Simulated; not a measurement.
**The substitutional impurity Br_C in SiC (P6_3mc) at charge −1**

How does the lattice of SiC (P6_3mc) respond to Br_C at charge −1, and which states lie at the filling edge? The model is a cell of 108 host atoms with 1 C taken out and 1 Br put in.

Program: an electronic-structure code. Level of theory: plane-wave PAW DFT, r2SCAN; relaxation and single points of a defect supercell at fixed charge in a uniform background. Results are calculated unless marked as measured.

## 1. Starting point

The cell holds 108 atoms: 54 Si, 53 C and 1 Br. Cell: a = 9.236 Å, b = 9.236 Å, c = 15.108 Å, α = 90.0°, β = 90.0°, γ = 120.0°. It derives from SiC (space group P6_3mc). Nearest the centre at fractional (0.556, 0.444, 0.542): Br59 at 0.00 Å, Si89 at 1.89 Å, Si53 at 1.89 Å, Si101 at 1.89 Å, Si51 at 1.89 Å, C23 at 3.08 Å, C47 at 3.08 Å, C11 at 3.08 Å. The cell carries charge −1.

Known beforehand: the electronic dielectric constant, (7.09, 7.09, 7.35), and the static one, (10.43, 10.43, 10.95), computed on the host (DFPT, PBEsol, on the r2SCAN cell), and a cell off the functional's own equilibrium shifts the ionic part.

The cell's shortest repeat is 9.2 Å.

## 2. Relaxation, r2SCAN

Random displacements of about 0.05 Å break the site symmetry at the start, so that the relaxation can reach a distorted minimum if there is one. Forces are taken at one point at (¼, ¼, ¼). The cell holds 1 electron more than the neutral one, with a uniform background that keeps it neutral on the whole.

The input, qm1.relax/input.yaml:

```yaml
crystal:
  lattice:
    - [9.23599493, 0.0, 0.0]
    - [-4.61799746, 7.99860624, 0.0]
    - [0.0, 0.0, 15.1078644]
  atoms:
    - { symbol: Si, position: [0.11111111, 0.22222222, 0.8329854] }
    - { symbol: Si, position: [0.22222222, 0.11111111, 0.3329854] }
    - { symbol: Si, position: [0.22222222, 0.11111111, 0.66650102] }
[... 1 atom line left out ...]
    - { symbol: Si, position: [0.0, 0.0, 0.49972248] }
[... 3 atom lines left out ...]
    - { symbol: C, position: [0.11111111, 0.22222222, 0.70799668] }
[... 1 atom line left out ...]
    - { symbol: C, position: [0.22222222, 0.11111111, 0.54152848] }
[... 2 atom lines left out ...]
    - { symbol: Si, position: [0.22222222, 0.44444444, 0.3329854] }
    - { symbol: Si, position: [0.22222222, 0.44444444, 0.66650102] }
[... 1 atom line left out ...]
    - { symbol: Si, position: [0.0, 0.33333333, 0.49972248] }
[... 5 atom lines left out ...]
    - { symbol: C, position: [0.22222222, 0.44444444, 0.54152848] }
[... 5 atom lines left out ...]
    - { symbol: Si, position: [0.0, 0.66666667, 0.49972248] }
[... 2 atom lines left out ...]
    - { symbol: C, position: [0.0, 0.66666667, 0.37436694] }
[... 4 atom lines left out ...]
    - { symbol: Si, position: [0.44444444, 0.22222222, 0.8329854] }
    - { symbol: Si, position: [0.55555556, 0.11111111, 0.3329854] }
    - { symbol: Si, position: [0.55555556, 0.11111111, 0.66650102] }
[... 1 atom line left out ...]
    - { symbol: Si, position: [0.33333333, 0.0, 0.49972248] }
[... 2 atom lines left out ...]
    - { symbol: C, position: [0.33333333, 0.0, 0.37436694] }
    - { symbol: C, position: [0.44444444, 0.22222222, 0.70799668] }
[... 1 atom line left out ...]
    - { symbol: C, position: [0.55555556, 0.11111111, 0.54152848] }
[... 1 atom line left out ...]
    - { symbol: Si, position: [0.44444444, 0.55555556, 0.8329854] }
    - { symbol: Si, position: [0.55555556, 0.44444444, 0.3329854] }
    - { symbol: Si, position: [0.55555556, 0.44444444, 0.66650102] }
[... 1 atom line left out ...]
    - { symbol: Si, position: [0.33333333, 0.33333333, 0.49972248] }
[... 2 atom lines left out ...]
    - { symbol: C, position: [0.33333333, 0.33333333, 0.37436694] }
    - { symbol: C, position: [0.44444444, 0.55555556, 0.70799668] }
[... 1 atom line left out ...]
    - { symbol: Br, position: [0.55555556, 0.44444444, 0.54152848] }
[... 2 atom lines left out ...]
    - { symbol: Si, position: [0.55555556, 0.77777778, 0.3329854] }
    - { symbol: Si, position: [0.55555556, 0.77777778, 0.66650102] }
[... 1 atom line left out ...]
    - { symbol: Si, position: [0.33333333, 0.66666667, 0.49972248] }
[... 2 atom lines left out ...]
    - { symbol: C, position: [0.33333333, 0.66666667, 0.37436694] }
[... 2 atom lines left out ...]
    - { symbol: C, position: [0.55555556, 0.77777778, 0.54152848] }
[... 5 atom lines left out ...]
    - { symbol: Si, position: [0.66666667, 0.0, 0.49972248] }
[... 3 atom lines left out ...]
    - { symbol: C, position: [0.77777778, 0.22222222, 0.70799668] }
[... 3 atom lines left out ...]
    - { symbol: Si, position: [0.77777778, 0.55555556, 0.8329854] }
    - { symbol: Si, position: [0.88888889, 0.44444444, 0.3329854] }
    - { symbol: Si, position: [0.88888889, 0.44444444, 0.66650102] }
[... 1 atom line left out ...]
    - { symbol: Si, position: [0.66666667, 0.33333333, 0.49972248] }
[... 2 atom lines left out ...]
    - { symbol: C, position: [0.66666667, 0.33333333, 0.37436694] }
    - { symbol: C, position: [0.77777778, 0.55555556, 0.70799668] }
[... 1 atom line left out ...]
    - { symbol: C, position: [0.88888889, 0.44444444, 0.54152848] }
[... 2 atom lines left out ...]
    - { symbol: Si, position: [0.88888889, 0.77777778, 0.3329854] }
    - { symbol: Si, position: [0.88888889, 0.77777778, 0.66650102] }
[... 1 atom line left out ...]
    - { symbol: Si, position: [0.66666667, 0.66666667, 0.49972248] }
[... 2 atom lines left out ...]
    - { symbol: C, position: [0.66666667, 0.66666667, 0.37436694] }
    - { symbol: C, position: [0.77777778, 0.88888889, 0.70799668] }
[... 1 atom line left out ...]
    - { symbol: C, position: [0.88888889, 0.77777778, 0.54152848] }
    - { symbol: C, position: [0.77777778, 0.88888889, 0.04152848] }
  host:
    repeats: [3, 3, 1]
    atoms:
      - { symbol: Si, position: [0.33333333, 0.66666667, 0.8329854] }
      - { symbol: Si, position: [0.66666667, 0.33333333, 0.3329854] }
      # ... 10 more atoms of the perfect host
total_charge: -1
basis:
  ecutwfc: 500
  xc_grid: 2
hamiltonian:
  xc: r2scan
  pseudopotentials: { kind: paw, paw: { folder: soft_1 } }
kpoints:
  mp_grid: { grid: [1, 1, 1], shift: [0.25, 0.25, 0.25] }
scf:
  occupations: { method: fixed }
  max_iter: 60
output:
  forces: true
  charged_corrections:
    epsilon: [7.09, 7.09, 7.35]
    static_epsilon: [10.43, 10.43, 10.95]
    defect_position: [0.555556, 0.444444, 0.541528]
relax:
  f_tol: 0.02
  max_steps: 80
  random_displacement: { amplitude: 0.05, seed: 744 }
checkpoint:
  write: "../qm1.relax.run"
  compress: false
  write_wavefunctions: true
  write_every: 100000
```

Command:

```sh
dft run input.yaml --threads 8 --pin off --max-ram 15073MiB --backend cpu --events-out ev --progress --plain --runs-dir out
```

Numbers of over 12 decimals in the logs are rounded to 6 here.

The program printed:

```text
[... repeated set-up lines and file paths are left out, and long positions are rounded to six places ...]
Engine: dft, aarch64-unknown-linux-gnu
Pseudopotentials: kind: paw
Pseudopotential: Si, paw, valence charge 4, recommended cutoff 500 eV (meta_gga), soft_1/Si.paw
Pseudopotential: C, paw, valence charge 4, recommended cutoff 500 eV (meta_gga), soft_1/C.paw
Pseudopotential: Br, paw, valence charge 7, recommended cutoff 500 eV (meta_gga), soft_1/Br.paw
Functional definition: r2SCAN
  parameter k0 = 0.174
  parameter k1 = 0.065
  parameter a1 = 4.9479
  exchange = r2scan_x(k0 = k0, k1 = k1, a1 = a1)
  correlation = r2scan_c
Crystal: 108 atoms, lattice volume = 1116.095 Å³
Basis set: ecut = 500 eV, 28399 PW (Γ), exchange–correlation on 144×144×240 points (8 copies of the dense FFT grid, shifted against one another)
Bands: 326, of which v1, the nominal top of the filled ones, is band 218 counted from 1 (217 counted from 0)
Symmetry: 1 space group operations
k-points: 1
Non-local potential: Si, projectors of the file, l = 0: 2, l = 1: 2, l = 2: 1
Non-local potential: C, projectors of the file, l = 0: 2, l = 1: 2, l = 2: 1
Non-local potential: Br, projectors of the file, l = 0: 2, l = 1: 2, l = 2: 2
PAW form: soft (Blöchl's): semilocal exchange-correlation on the pseudo side does not see the compensation charge
PAW frozen core: Si, regenerated for the run's functional (the file was generated under x = pbe(κ = 0.804, μ = 0.219515), c = pbe(β = 0.066725))
PAW frozen core: C, regenerated for the run's functional (the file was generated under x = pbe(κ = 0.804, μ = 0.219515), c = pbe(β = 0.066725))
PAW frozen core: Br, regenerated for the run's functional (the file was generated under x = pbe(κ = 0.804, μ = 0.219515), c = pbe(β = 0.066725))
PAW one-centre angular grid: Si, 302 points (default); XC on 160 Gauss nodes
PAW one-centre angular grid: C, 302 points (default); XC on 219 of its mesh's 2255 points in the sphere
PAW one-centre angular grid: Br, 302 points (default); XC on 160 Gauss nodes
Initial density: superposition of atomic densities (chi_scale 0.1, normalization cell, long waves kept (reshape's long-wave potential 0.29 eV rms))
Initial wavefunctions: pseudopotential atomic-orbital guess
Functional: x = r2scan, c = r2scan; τ floored in thin density (d = 2e-4 eV/Å³)
SCF iter   1: F=—  HF=-50708.132685 eV  |F-HF|=—  |Δ(HF+E_count)|=         —  Δρ=1.32e-1  dr2=2.96e2  dr2_τ=2.74e1  ethr=3.10e-3  ⟨swp⟩=5.0  Hψ=1114  notcnv=0  defer=105
preconditioner: auto → Resta (q_TF=auto, 2.333 Å⁻¹)  ε∞=3.9  [insulator: Δε(μ)=0.327 eV  Ē_g=13.709 eV  n_scr=244 (ndim 8)  ℏωp=23.2 eV  f_vac=0.000  ε∞_Penn≈3.9]
SCF iter   2: F=—  HF=-50643.678065 eV  |F-HF|=—  |Δ(HF+E_count)|=    6.45e1  Δρ=4.91e-2  dr2=3.62e1  dr2_τ=3.06e0  ethr=3.10e-3  ⟨swp⟩=5.0  Hψ=708  notcnv=0  defer=105
SCF iter   3: F=—  HF=-50642.378821 eV  |F-HF|=—  |Δ(HF+E_count)|=    1.30e0  Δρ=2.42e-2  dr2=4.67e0  dr2_τ=1.67e-1  ethr=3.10e-3  ⟨swp⟩=3.0  Hψ=515  notcnv=0  defer=106
SCF iter   4: F=—  HF=-50643.338451 eV  |F-HF|=—  |Δ(HF+E_count)|=   9.60e-1  Δρ=7.73e-3  dr2=7.40e-1  dr2_τ=3.54e-2  ethr=1.07e-3  ⟨swp⟩=2.0  Hψ=338  notcnv=0  defer=106
SCF iter   5: F=—  HF=-50643.431407 eV  |F-HF|=—  |Δ(HF+E_count)|=   9.30e-2  Δρ=1.69e-3  dr2=1.96e-1  dr2_τ=3.57e-3  ethr=1.70e-4  ⟨swp⟩=3.0  Hψ=394  notcnv=0  defer=106
SCF iter   6: F=—  HF=-50643.414473 eV  |F-HF|=—  |Δ(HF+E_count)|=   1.69e-2  Δρ=6.36e-4  dr2=5.19e-3  dr2_τ=2.03e-4  ethr=4.49e-5  ⟨swp⟩=3.0  Hψ=340  notcnv=0  defer=106
SCF iter   7: F=—  HF=-50643.415447 eV  |F-HF|=—  |Δ(HF+E_count)|=   9.74e-4  Δρ=2.16e-4  dr2=8.02e-4  dr2_τ=4.77e-5  ethr=1.19e-6  ⟨swp⟩=2.0  Hψ=447  notcnv=0  defer=106
SCF iter   8: F=—  HF=-50643.415500 eV  |F-HF|=—  |Δ(HF+E_count)|=   5.28e-5  Δρ=4.32e-5  dr2=3.26e-5  dr2_τ=1.27e-6  ethr=1.84e-7  ⟨swp⟩=2.0  Hψ=351  notcnv=0  defer=106
SCF iter   9: F=-50643.415506 eV  HF=-50643.415507 eV  |F-HF|=1.50e-6  |Δ(HF+E_count)|=   6.86e-6  Δρ=1.27e-5  dr2=3.18e-6  dr2_τ=2.00e-7  ethr=2.29e-9  ⟨swp⟩=5.0  Hψ=1109  notcnv=0
SCF 1 converged in 9 iterations: F = -50643.415506 eV  dr2 = 3.18e-6
  greatest PAW one-centre occupation: 0.942 electrons in one spin orbital (limit 2), on the Br atom at site 58 (counted from 0), in its partial waves of l = 0
relax step   1: F+E_penalty+E_count = -50643.41550566 eV  Δ(F+E_penalty+E_count) = +0.000e0 eV  max|allowed force component| = 1.168e1 eV/Å  Δτ_max = 0.0000 Å  (9 SCF iters, dr2 threshold 1.00e-5 eV, accepted)
[... the SCF cycles and remarks between the steps are left out from here to the last step ...]
relax step   2: F+E_penalty+E_count = -50651.74851822 eV  Δ(F+E_penalty+E_count) = -8.333e0 eV  max|allowed force component| = 5.882e0 eV/Å  Δτ_max = 0.1949 Å  (8 SCF iters, dr2 threshold 1.00e-4 eV, accepted)
relax step   3: F+E_penalty+E_count = -50656.03146633 eV  Δ(F+E_penalty+E_count) = -4.283e0 eV  max|allowed force component| = 1.788e0 eV/Å  Δτ_max = 0.1975 Å  (7 SCF iters, dr2 threshold 1.00e-4 eV, accepted)
relax step   4: F+E_penalty+E_count = -50656.58610851 eV  Δ(F+E_penalty+E_count) = -5.546e-1 eV  max|allowed force component| = 9.236e-1 eV/Å  Δτ_max = 0.2000 Å  (7 SCF iters, dr2 threshold 1.00e-4 eV, accepted)
relax step   5: F+E_penalty+E_count = -50656.64746722 eV  Δ(F+E_penalty+E_count) = -6.136e-2 eV  max|allowed force component| = 1.033e0 eV/Å  Δτ_max = 0.2000 Å  (7 SCF iters, dr2 threshold 7.88e-5 eV, accepted)
relax step   6: F+E_penalty+E_count = -50656.84611375 eV  Δ(F+E_penalty+E_count) = -1.986e-1 eV  max|allowed force component| = 6.593e-1 eV/Å  Δτ_max = 0.1281 Å  (6 SCF iters, dr2 threshold 1.00e-4 eV, accepted)
relax step   7: F+E_penalty+E_count = -50656.83965719 eV  Δ(F+E_penalty+E_count) = +6.457e-3 eV  max|allowed force component| = 5.011e-1 eV/Å  Δτ_max = 0.0895 Å  (6 SCF iters, dr2 threshold 1.00e-4 eV, rejected (line search))
relax step   8: F+E_penalty+E_count = -50656.90251871 eV  Δ(F+E_penalty+E_count) = -5.640e-2 eV  max|allowed force component| = 2.570e-1 eV/Å  Δτ_max = 0.0436 Å  (8 SCF iters, accepted)
relax step   9: F+E_penalty+E_count = -50656.93736284 eV  Δ(F+E_penalty+E_count) = -3.484e-2 eV  max|allowed force component| = 3.011e-1 eV/Å  Δτ_max = 0.1000 Å  (6 SCF iters, dr2 threshold 1.00e-5 eV, accepted)
relax step  10: F+E_penalty+E_count = -50656.95964198 eV  Δ(F+E_penalty+E_count) = -2.228e-2 eV  max|allowed force component| = 2.338e-1 eV/Å  Δτ_max = 0.0290 Å  (5 SCF iters, dr2 threshold 1.38e-5 eV, accepted)
relax step  11: F+E_penalty+E_count = -50656.97259029 eV  Δ(F+E_penalty+E_count) = -1.295e-2 eV  max|allowed force component| = 8.166e-2 eV/Å  Δτ_max = 0.0484 Å  (5 SCF iters, dr2 threshold 3.29e-5 eV, accepted)
relax step  12: F+E_penalty+E_count = -50656.97392603 eV  Δ(F+E_penalty+E_count) = -1.336e-3 eV  max|allowed force component| = 7.548e-2 eV/Å  Δτ_max = 0.0248 Å  (6 SCF iters, dr2 threshold 8.14e-7 eV, accepted)
relax step  13: F+E_penalty+E_count = -50656.97472981 eV  Δ(F+E_penalty+E_count) = -8.038e-4 eV  max|allowed force component| = 3.018e-2 eV/Å  Δτ_max = 0.0139 Å  (6 SCF iters, dr2 threshold 6.95e-7 eV, accepted)
SCF iter   1: F=—  HF=-50656.975376 eV  |F-HF|=—  |Δ(HF+E_count)|=         —  Δρ=1.47e-4  dr2=5.06e-4  dr2_τ=2.34e-4  ethr=2.99e-6  ⟨swp⟩=4.0  Hψ=621  notcnv=0  defer=106
SCF iter   2: F=—  HF=-50656.975377 eV  |F-HF|=—  |Δ(HF+E_count)|=   1.12e-6  Δρ=7.13e-5  dr2=6.96e-5  dr2_τ=1.46e-6  ethr=1.16e-7  ⟨swp⟩=2.0  Hψ=552  notcnv=0  defer=106
SCF iter   3: F=—  HF=-50656.974930 eV  |F-HF|=—  |Δ(HF+E_count)|=   4.47e-4  Δρ=3.68e-5  dr2=1.51e-5  dr2_τ=1.81e-7  ethr=1.60e-8  ⟨swp⟩=3.0  Hψ=466  notcnv=0  defer=104
SCF iter   4: F=—  HF=-50656.974929 eV  |F-HF|=—  |Δ(HF+E_count)|=   1.02e-6  Δρ=6.17e-6  dr2=3.56e-7  dr2_τ=3.10e-8  ethr=3.46e-9  ⟨swp⟩=2.0  Hψ=440  notcnv=0  defer=104
SCF iter   5: F=-50656.974929 eV  HF=-50656.974929 eV  |F-HF|=7.06e-9  |Δ(HF+E_count)|=   1.14e-7  Δρ=1.77e-6  dr2=4.25e-8  dr2_τ=2.77e-9  ethr=2.29e-11  ⟨swp⟩=5.0  Hψ=986  notcnv=0
SCF 14 converged in 5 iterations: F = -50656.974929 eV  dr2 = 4.25e-8
relax step  14: F+E_penalty+E_count = -50656.97492937 eV  Δ(F+E_penalty+E_count) = -1.996e-4 eV  max|allowed force component| = 1.323e-2 eV/Å  Δτ_max = 0.0036 Å  (5 SCF iters, accepted)
NSCF: frozen V_eff on 1 k-points
the band table was solved once a step of the walk had ended and its energy, with any forces and stress, was formed, with the checks that follow a solve (1756 applications of the Hamiltonian). They found nothing against the state; [...]
iter 1 solved again at ethr=9.77e-12 eV; its pass at ethr=3.10e-3 eV (dr2=4.26e-8 eV) is discarded
SCF iter   1: F=—  HF=-50656.974929 eV  |F-HF|=—  |Δ(HF+E_count)|=         —  Δρ=1.77e-6  dr2=4.26e-8  dr2_τ=2.77e-9  ethr=9.77e-12  ⟨swp⟩=1.0  Hψ=905  notcnv=0
SCF iter   2: F=-50656.974929 eV  HF=-50656.974929 eV  |F-HF|=4.78e-9  |Δ(HF+E_count)|=   4.41e-9  Δρ=1.02e-6  dr2=9.34e-9  dr2_τ=2.82e-10  ethr=9.76e-12  ⟨swp⟩=4.0  Hψ=745  notcnv=0
SCF 15 converged in 2 iterations: F = -50656.974929 eV  dr2 = 9.34e-9
NSCF: frozen V_eff on 1 k-points
the band table was solved once a step of the walk had ended and its energy, with any forces and stress, was formed, with the checks that follow a solve (1062 applications of the Hamiltonian). They found nothing against the state; [...]
SCF converged after 2 iterations
Free energy (F): -50656.974929 eV
Harris-Foulkes:  -50656.974929 eV  (|F-HF|=4.78e-9)
Internal energy: -50656.974929 eV  (E = F + TS)
E sigma→0 (E₀):  -50656.974929 eV
Fermi energy:    11.851342 eV
--- Per-component energies (eV) ---
  E_band       = 1425.554968
  E_kinetic    = 7305.994420
  E_local      = -5126.513120  (includes V_loc(G=0)·N_el)
  E_nonlocal   = 2418.104627
  E_hartree    = 1740.858558
  E_xc         = -5637.311498
  E_vxc        = -6449.874135  (∫ρ·V_xc dr)
  E_paw        = -35712.052057  (= ΣΔE_a)
  E_vpaw       = -504.173021  (= ΣTr[D̂ρ^β])
  E_aug_tail   = 0.000792  (compensation charges beyond the density's cutoff)
  E_vtau       = 300.298049  (kinetic-family band-sum trace: ∫τ·v_τ [+ j·A + Jᵃ·Aᵃ] dr)
  E_ewald      = -15640.458055
  E_core_change = -5.598597  (= ΣΔE_core)
  E_smearing   = -0.000000  (= −TS)
  E_closure    = 0.000000  (closes the sum)
  E_deformation_potential = -18.219463  (in the stress; not in F)
  Σ components = -50656.974929   (vs F -50656.974929, Δ=0.00e0)
--- Forces (eV/Å), atoms counted from 1 ---
  atom   1  Si     0.00031207    -0.00031786     0.00148659
  atom   2  Si    -0.00078112     0.00264128     0.00177550
  [... 8 atoms left out ...]
  atom  11  C      0.00094541    -0.00102371    -0.00196755
  [... 11 atoms left out ...]
  atom  23  C     -0.00210469    -0.00208032    -0.00213393
  [... 23 atoms left out ...]
  atom  47  C     -0.00460910     0.00241699     0.00193725
  [... 3 atoms left out ...]
  atom  51  Si     0.00356773    -0.00219531    -0.00134503
  [... 1 atom left out ...]
  atom  53  Si     0.00923220    -0.00609376    -0.00603018
  [... 5 atoms left out ...]
  atom  59  Br     0.01325020    -0.01030492    -0.01048034
  [... 11 atoms left out ...]
  atom  71  C      0.00156064     0.00112196    -0.00280826
  [... 17 atoms left out ...]
  atom  89  Si    -0.00159257    -0.00148411     0.00046274
  [... 11 atoms left out ...]
  atom 101  Si     0.00654048    -0.00554896    -0.00657289
  [... 5 atoms left out ...]
  atom 107  C      0.00133848     0.00089988    -0.00218872
  [... 1 atom left out ...]
  max |Σ_I F_I| component: 3.02e-2 eV/Å
--- Charged-cell corrections in eV (Makov–Payne, q = -1.000 e, ε = [10.430, 10.430, 10.950]) ---
  F (periodic)     = -50656.974929  (uncorrected; the corrections below are reported, never added to it)
  E_corr1          = +0.166523  (monopole, q²α_M/2ε̄L, of the cell on which ε is isotropic)
  F Makov-Payne    = -50656.808407  (F + E_corr1; no measured alignment; for a localised charge, not one spread in a band: unchecked)
  no potential alignment in this run, which stands beside a crystal: run the host's input off dft write-host-input, and read the two finished runs by dft place-levels (neither reads a slab, a wire or a sheet, whose cell leaves a vacuum)
--- Band table (eV) ---
  k-point 0: bands = ["-8.5609", "-6.3666", "-6.0900", "-5.8998", [... 318 left out ...] "18.2148", "18.2577", "18.2972", "18.3252"]
--- Relaxed structure (14 steps of the walk, 13 accepted, 0 SCFs on fresh bases) ---
  F+E_penalty+E_count = -50656.97492937 eV   max|allowed force component| = 1.323e-2 eV/Å
  atoms:
    - { symbol: Si, position: [0.112169, 0.221955, 0.833490] }
    - { symbol: Si, position: [0.219750, 0.109373, 0.330746] }
    [... 8 atoms left out ...]
    - { symbol: C, position: [0.219911, 0.108351, 0.541691] }
    [... 11 atoms left out ...]
    - { symbol: C, position: [0.214245, 0.443137, 0.540484] }
    [... 23 atoms left out ...]
    - { symbol: C, position: [0.547242, 0.105303, 0.544493] }
    [... 3 atoms left out ...]
    - { symbol: Si, position: [0.554698, 0.445003, 0.712539] }
    [... 1 atom left out ...]
    - { symbol: Si, position: [0.288400, 0.313341, 0.491758] }
    [... 5 atoms left out ...]
    - { symbol: Br, position: [0.556522, 0.442744, 0.544305] }
    [... 11 atoms left out ...]
    - { symbol: C, position: [0.556314, 0.784821, 0.540554] }
    [... 17 atoms left out ...]
    - { symbol: Si, position: [0.710262, 0.290305, 0.484287] }
    [... 11 atoms left out ...]
    - { symbol: Si, position: [0.686249, 0.710718, 0.491904] }
    [... 5 atoms left out ...]
    - { symbol: C, position: [0.891416, 0.779783, 0.541795] }
    [... 1 atom left out ...]
```

It took 4.1 min on 8 threads of Arm Neoverse V1, shared host; peak memory 3.2 GiB.

The steps of the relaxation:

| step | energy less that of the first step (eV) | largest force component (eV/Å) |
| --- | --- | --- |
| 1 | 0.0000 | 11.6777 |
| 2 | -8.3330 | 5.8818 |
| 3 | -12.6160 | 1.7880 |
| 4 | -13.1706 | 0.9236 |
| 5 | -13.2320 | 1.0333 |
| 6 | -13.4306 | 0.6593 |
| 7 | -13.4242 | 0.5011 |
| 8 | -13.4870 | 0.2570 |
| 9 | -13.5219 | 0.3011 |
| 10 | -13.5441 | 0.2338 |
| 11 | -13.5571 | 0.0817 |
| 12 | -13.5584 | 0.0755 |
| 13 | -13.5592 | 0.0302 |
| 14 | -13.5594 | 0.0132 |

Relaxation step 7 was tried and not accepted.

The atoms that moved most (Å, from the sites as typed, ahead of the random displacement):

| atom | dx | dy | dz | length |
| --- | --- | --- | --- | --- |
| Si89 | 0.602 | -0.344 | -0.232 | 0.731 |
| Si51 | -0.010 | 0.005 | 0.697 | 0.697 |
| Si53 | -0.322 | -0.159 | -0.119 | 0.379 |
| Si101 | -0.022 | 0.353 | -0.117 | 0.373 |
| Si17 | -0.111 | -0.067 | -0.040 | 0.136 |
| Si77 | 0.003 | 0.120 | -0.038 | 0.126 |
| C95 | 0.011 | 0.069 | 0.053 | 0.088 |
| C47 | -0.050 | -0.046 | 0.046 | 0.082 |

The largest force component ends at 0.0132 eV/Å, within the tolerance of 0.02 eV/Å. The energy fell by 13.56 eV, counted from the randomly displaced start.

Neighbours of Br59 at the end:

| atom | distance (Å) |
| --- | --- |
| Si101 | 2.285 |
| Si53 | 2.287 |
| Si51 | 2.542 |
| Si89 | 2.611 |
| C95 | 3.073 |
| C47 | 3.075 |
| C45 | 3.097 |
| C11 | 3.099 |
| C93 | 3.103 |
| C107 | 3.103 |
| C57 | 3.108 |

Among the atoms that came to bonding distance: Si51–Si37 2.55 Å (from 3.08); Si51–Si49 2.52 Å (from 3.08); Si51–Si85 2.56 Å (from 3.08).

[end of part 1 of 2]

[Logs are printed without paths, hosts, clocks, repeated set-up lines and the standing remarks that a program may print on its own settings, such as how far it seeks lower states.]

[Hosts, paths, dates, database ids (printed as entryN), source tags and the programs' standing remarks are cut or masked in the printed files.]

[A defect's name tells the site on which it was built; relaxed atoms can leave that site.]

[For some hosts the program warned that the k-mesh of the response run may be too coarse for force constants and the static dielectric constant; such warnings are not shown here.]
